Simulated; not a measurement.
# Tight-binding levels of cubic boron nitride at Γ from free-atom terms and a free-electron hopping

Boron nitride with space group F-43m is the cubic, zinc-blende form, a hard semiconductor with a wide, indirect gap. Anyone who sets up a tight-binding model of it for a junction or a defect needs starting parameters, and the levels at Γ are the simplest place to test them. Here the terms come from free atoms, the s–s hopping from free electrons, and the p–p coupling from diamond. My first value for the s–s hopping is wrong. The error is left standing where it was made, and is found and corrected below.

## Two-by-two problems at Γ

Take one s and three p orbitals on each atom, treat them as orthogonal, and keep only nearest-neighbour hopping. The Bloch sums on each sublattice are

$$|\alpha,\mathbf k\rangle=\frac{1}{\sqrt N}\sum_{\mathbf R}e^{i\mathbf k\cdot\mathbf R}|\alpha,\mathbf R\rangle .$$

At Γ every phase is one, so a matrix element between the sublattices is a plain sum over four neighbours. These lie along $(1,1,1)$, $(1,-1,-1)$, $(-1,1,-1)$ and $(-1,-1,1)$, each divided by $\sqrt3$. With direction cosines $l,m$ along x and y, the sums are

- s with s: $4V_{ss}$
- s with $p_x$: $V_{sp\sigma}\sum l=0$
- $p_x$ with $p_y$: $(V_{pp\sigma}-V_{pp\pi})\sum lm=0$
- $p_x$ with $p_x$: $\sum[l^2V_{pp\sigma}+(1-l^2)V_{pp\pi}]=\tfrac43V_{pp\sigma}+\tfrac83V_{pp\pi}=E_{xx}$

The s sums therefore decouple from the p sums. With $a$ for nitrogen and $c$ for boron, the s levels follow from

$$\begin{vmatrix}\varepsilon_s^a-E&4V_{ss}\\4V_{ss}&\varepsilon_s^c-E\end{vmatrix}=0,$$

$$E=\frac{\varepsilon_s^a+\varepsilon_s^c}{2}\pm\sqrt{\delta_s^2+(4V_{ss})^2},\qquad \delta_s=\frac{\varepsilon_s^c-\varepsilon_s^a}{2}.$$

Each p direction gives the same form with $\varepsilon_p$, $\delta_p$ and $E_{xx}$.

## The hopping from free electrons

With equal terms, the two s levels lie $8|V_{ss}|$ apart. In an empty lattice the bonding one is the constant wave. The antibonding one must change sign from one sublattice to the other, as does

$$\cos\xi\cos\eta\cos\zeta-\sin\xi\sin\eta\sin\zeta,\qquad (\xi,\eta,\zeta)=\frac{2\pi}{a}(x,y,z),$$

which is $+1$ on one sublattice and $-1$ on the other. It is built only from ⟨111⟩ plane waves. With the cube edge $a=4d/\sqrt3$,

$$8|V_{ss}|=\frac{\hbar^2}{2m_0}\,3\left(\frac{2\pi}{a}\right)^2=\frac{9\pi^2}{8}\frac{\hbar^2}{m_0d^2},\qquad |V_{ss}|=\frac{9\pi^2}{64}\frac{\hbar^2}{m_0d^2}.$$

This fixes the $d^{-2}$ law for s–s hopping. For the p–p coupling the same law is an assumption:

$$E_{xx}=E_{xx}^0\left(\frac{d_0}{d}\right)^2 .$$

| quantity | symbol | value | unit | origin |
| --- | --- | --- | --- | --- |
| bond length | $d$ | 1.565 | Å | from the cell |
| s level of N | $\varepsilon_s^a$ | −0.6762 | Ha | tabulated LDA level of the free atom (pymatgen's element data) |
| p level of N | $\varepsilon_p^a$ | −0.2663 | Ha | tabulated LDA level of the free atom (pymatgen's element data) |
| s level of B | $\varepsilon_s^c$ | −0.3447 | Ha | tabulated LDA level of the free atom (pymatgen's element data) |
| p level of B | $\varepsilon_p^c$ | −0.1366 | Ha | tabulated LDA level of the free atom (pymatgen's element data) |
| bond length of C | $d_0$ | 1.544 | Å | from the cell |
| separation of the threefold conduction and valence levels at Γ in C | $2E_{xx}^0$ | 5.592 | eV | computed [1] |

[1] Computed: unnamed code, DFT, PBE, plane waves, PAW; PAW set soft_1.

Constants: $\hbar^2/2m_0$ = 3.81 eV Å²; $E_h$ = 27.211 eV.

The diamond separation is itself a computed PBE value. Diamond has no polar term, so half of that separation is $E_{xx}^0$.

## First value, and a check

Putting in the constant and the bond length gives

$$4|V_{ss}|=4\times\frac{9\pi^2}{64}\times\frac{3.81}{1.565^2}=8.636\ \text{eV}.$$

Before going on, return to the limit that defined the hopping. For equal terms the s levels should be separated by the energy of the ⟨111⟩ waves, $(9\pi^2/4)\times3.81/1.565^2$, or about 35 eV. Twice 8.636 eV is only about 17 eV. The level that was matched has not been recovered, and the miss is a factor of two.

The coefficient $9\pi^2/64$ multiplies $\hbar^2/m_0d^2$, but the number 3.81 eV Å² is $\hbar^2/2m_0$. Both have the same unit, so a check of units could not have caught the slip. Corrected,

$$4|V_{ss}|=4\times\frac{9\pi^2}{64}\times\frac{2\times3.81}{1.565^2}=17.27\ \text{eV},$$

and twice this is again about 35 eV.

## The levels

For the s levels,

$$\delta_s=\frac{(-0.3447+0.6762)\times27.211}{2}=4.510\ \text{eV},$$

$$\Gamma_{1c}-\Gamma_{1v}=2\sqrt{4.510^2+17.27^2}=35.70\ \text{eV}.$$

For the p levels,

$$E_{xx}=\frac{5.592}{2}\left(\frac{1.544}{1.565}\right)^2=2.721\ \text{eV},$$

$$\delta_p=\frac{(-0.1366+0.2663)\times27.211}{2}=1.765\ \text{eV},$$

$$\Gamma_{15c}-\Gamma_{15v}=2\sqrt{1.765^2+2.721^2}=6.487\ \text{eV}.$$

The valence width is the bonding p level less the bonding s level. The midpoint of the p terms lies above that of the s terms by

$$\frac{(-0.2663-0.1366+0.6762+0.3447)\times27.211}{2}=8.408\ \text{eV},$$

so that

$$W=8.408-\frac{6.487}{2}+\frac{35.70}{2}=23.01\ \text{eV}.$$

The s-like conduction level then lies above the valence top by

$$E_0=35.70-23.01=12.69\ \text{eV}.$$

Measured from the valence top, the model thus puts the levels at −23.01, 0, 6.487 and 12.69 eV, the second and third being threefold.

The polarity of the valence top is

$$\alpha_p=\frac{\delta_p}{\sqrt{\delta_p^2+E_{xx}^2}}=\frac{1.765}{6.487/2}=0.54.$$

The derivative of the bonding level with respect to $\varepsilon_p^a$ is its weight on nitrogen, $(1+\alpha_p)/2$, or about 77 %.

For contrast, eight free electrons in a cell of volume $a^3/4$, with $a=4\times1.565/\sqrt3=3.614$ Å and hence a volume of 11.80 Å³, fill a band of width

$$E_F=3.81\left(\frac{3\pi^2\times8}{11.80}\right)^{2/3}=28.14\ \text{eV}.$$

## Against the full bands

The reference is a plane-wave PBE calculation at the measured geometry.

| quantity | estimate | reference | unit | estimate less reference |
| --- | --- | --- | --- | --- |
| separation of the s-like levels, against the Kohn-Sham bands | 35.70 | 30.55 (a) | eV | +5.15 (+16.9 %) |
| separation of the p-like levels | 6.487 | 8.825 (a) | eV | −2.34 (−26 %) |
| valence width, tight binding | 23.01 | 20.23 (a) | eV | +2.78 (+13.7 %) |
| valence width, free electrons | 28.14 | 20.23 (a) | eV | +7.91 (+39 %) |
| s-like conduction level | 12.69 | 10.32 (a) | eV | +2.37 |

(a) Full calculation, as in [1].

The model has the four levels in the right order, but neither separation is accurate.

The s separation is too large, and the polar term cannot be the main reason: setting $\delta_s$ to zero would remove only about 1 eV of the 5 eV excess. The effective hopping is therefore too large, by nearly a fifth. In diamond the same free-electron formula agrees with the full calculation to about 1 eV, so the large excess comes with the change to a polar crystal. A possible contributor is the missing excited s orbitals. In diamond only their antibonding sum shares the symmetry of the antibonding s level at Γ. Zinc blende has no inversion centre, so there both of their sums can mix with that level and push it down. That this accounts for most of the excess is a conjecture.

The p separation is too small. The $d^{-2}$ assumption is not to blame, because the bond lengths of diamond and BN differ by little more than 1 %, and another power would change $E_{xx}$ by about as little. The weaker input is $\delta_p$, on which diamond has no bearing. The separation changes by $2\alpha_p$, about 1.1 eV, for each electronvolt of $\delta_p$, and a little faster as $\delta_p$ grows. An increase of somewhat under 2 eV, about a doubling, would close the difference. Free-atom terms omit the shift from charge transfer and the opposing Madelung shift; an incomplete cancellation of the two could supply it, though this too is conjecture.

The valence width takes half of each miss: about +2.6 eV from the s levels and +1.2 eV from the p levels, with −1.0 eV left for the distance between the term midpoints. In $E_0$ the last two change sign, which gives the excess of 2.4 eV. The free-electron width misses by far more, since it leaves out the lattice potential, which opens the gap and lowers the upper occupied levels.

The model is thus good for the order of the levels and for a valence width within about 15 %, but not for conduction energies to an electronvolt. Nor is either conduction level at Γ the band edge, which lies elsewhere in the zone.

## The next calculation

The next step is to add an excited s orbital on each atom, coupled to the s orbital of its neighbours. It would lower the s-like conduction level, and so reduce both $E_0$ and the s separation. The bonding s level, much farther away in energy, would move down slightly and widen the valence band a little. The p levels at Γ would stay where they are, because s and p sums do not mix there.

On the reference side, a quasiparticle calculation would raise the conduction levels, which semilocal Kohn–Sham bands place too low. The model's excess in $E_0$ would then shrink, and its shortfall in the p separation would grow.

Measured cost of this study's runs, whether or not they are used above (SCF and bands, PBE, 2 atoms, cutoff 420 eV), all on 1 × NVIDIA H100 80GB HBM3 (shared by up to 6 runs) with 3 threads of AMD EPYC 7R13 (Zen 3), shared host:

| formula | k-mesh | wall time |
| --- | --- | --- |
| BN | 10×10×10 | 8.7 s |
| C | 12×12×12 | 12 s |

[Starting structures of one or more of these runs were taken from the Crystallography Open Database.]
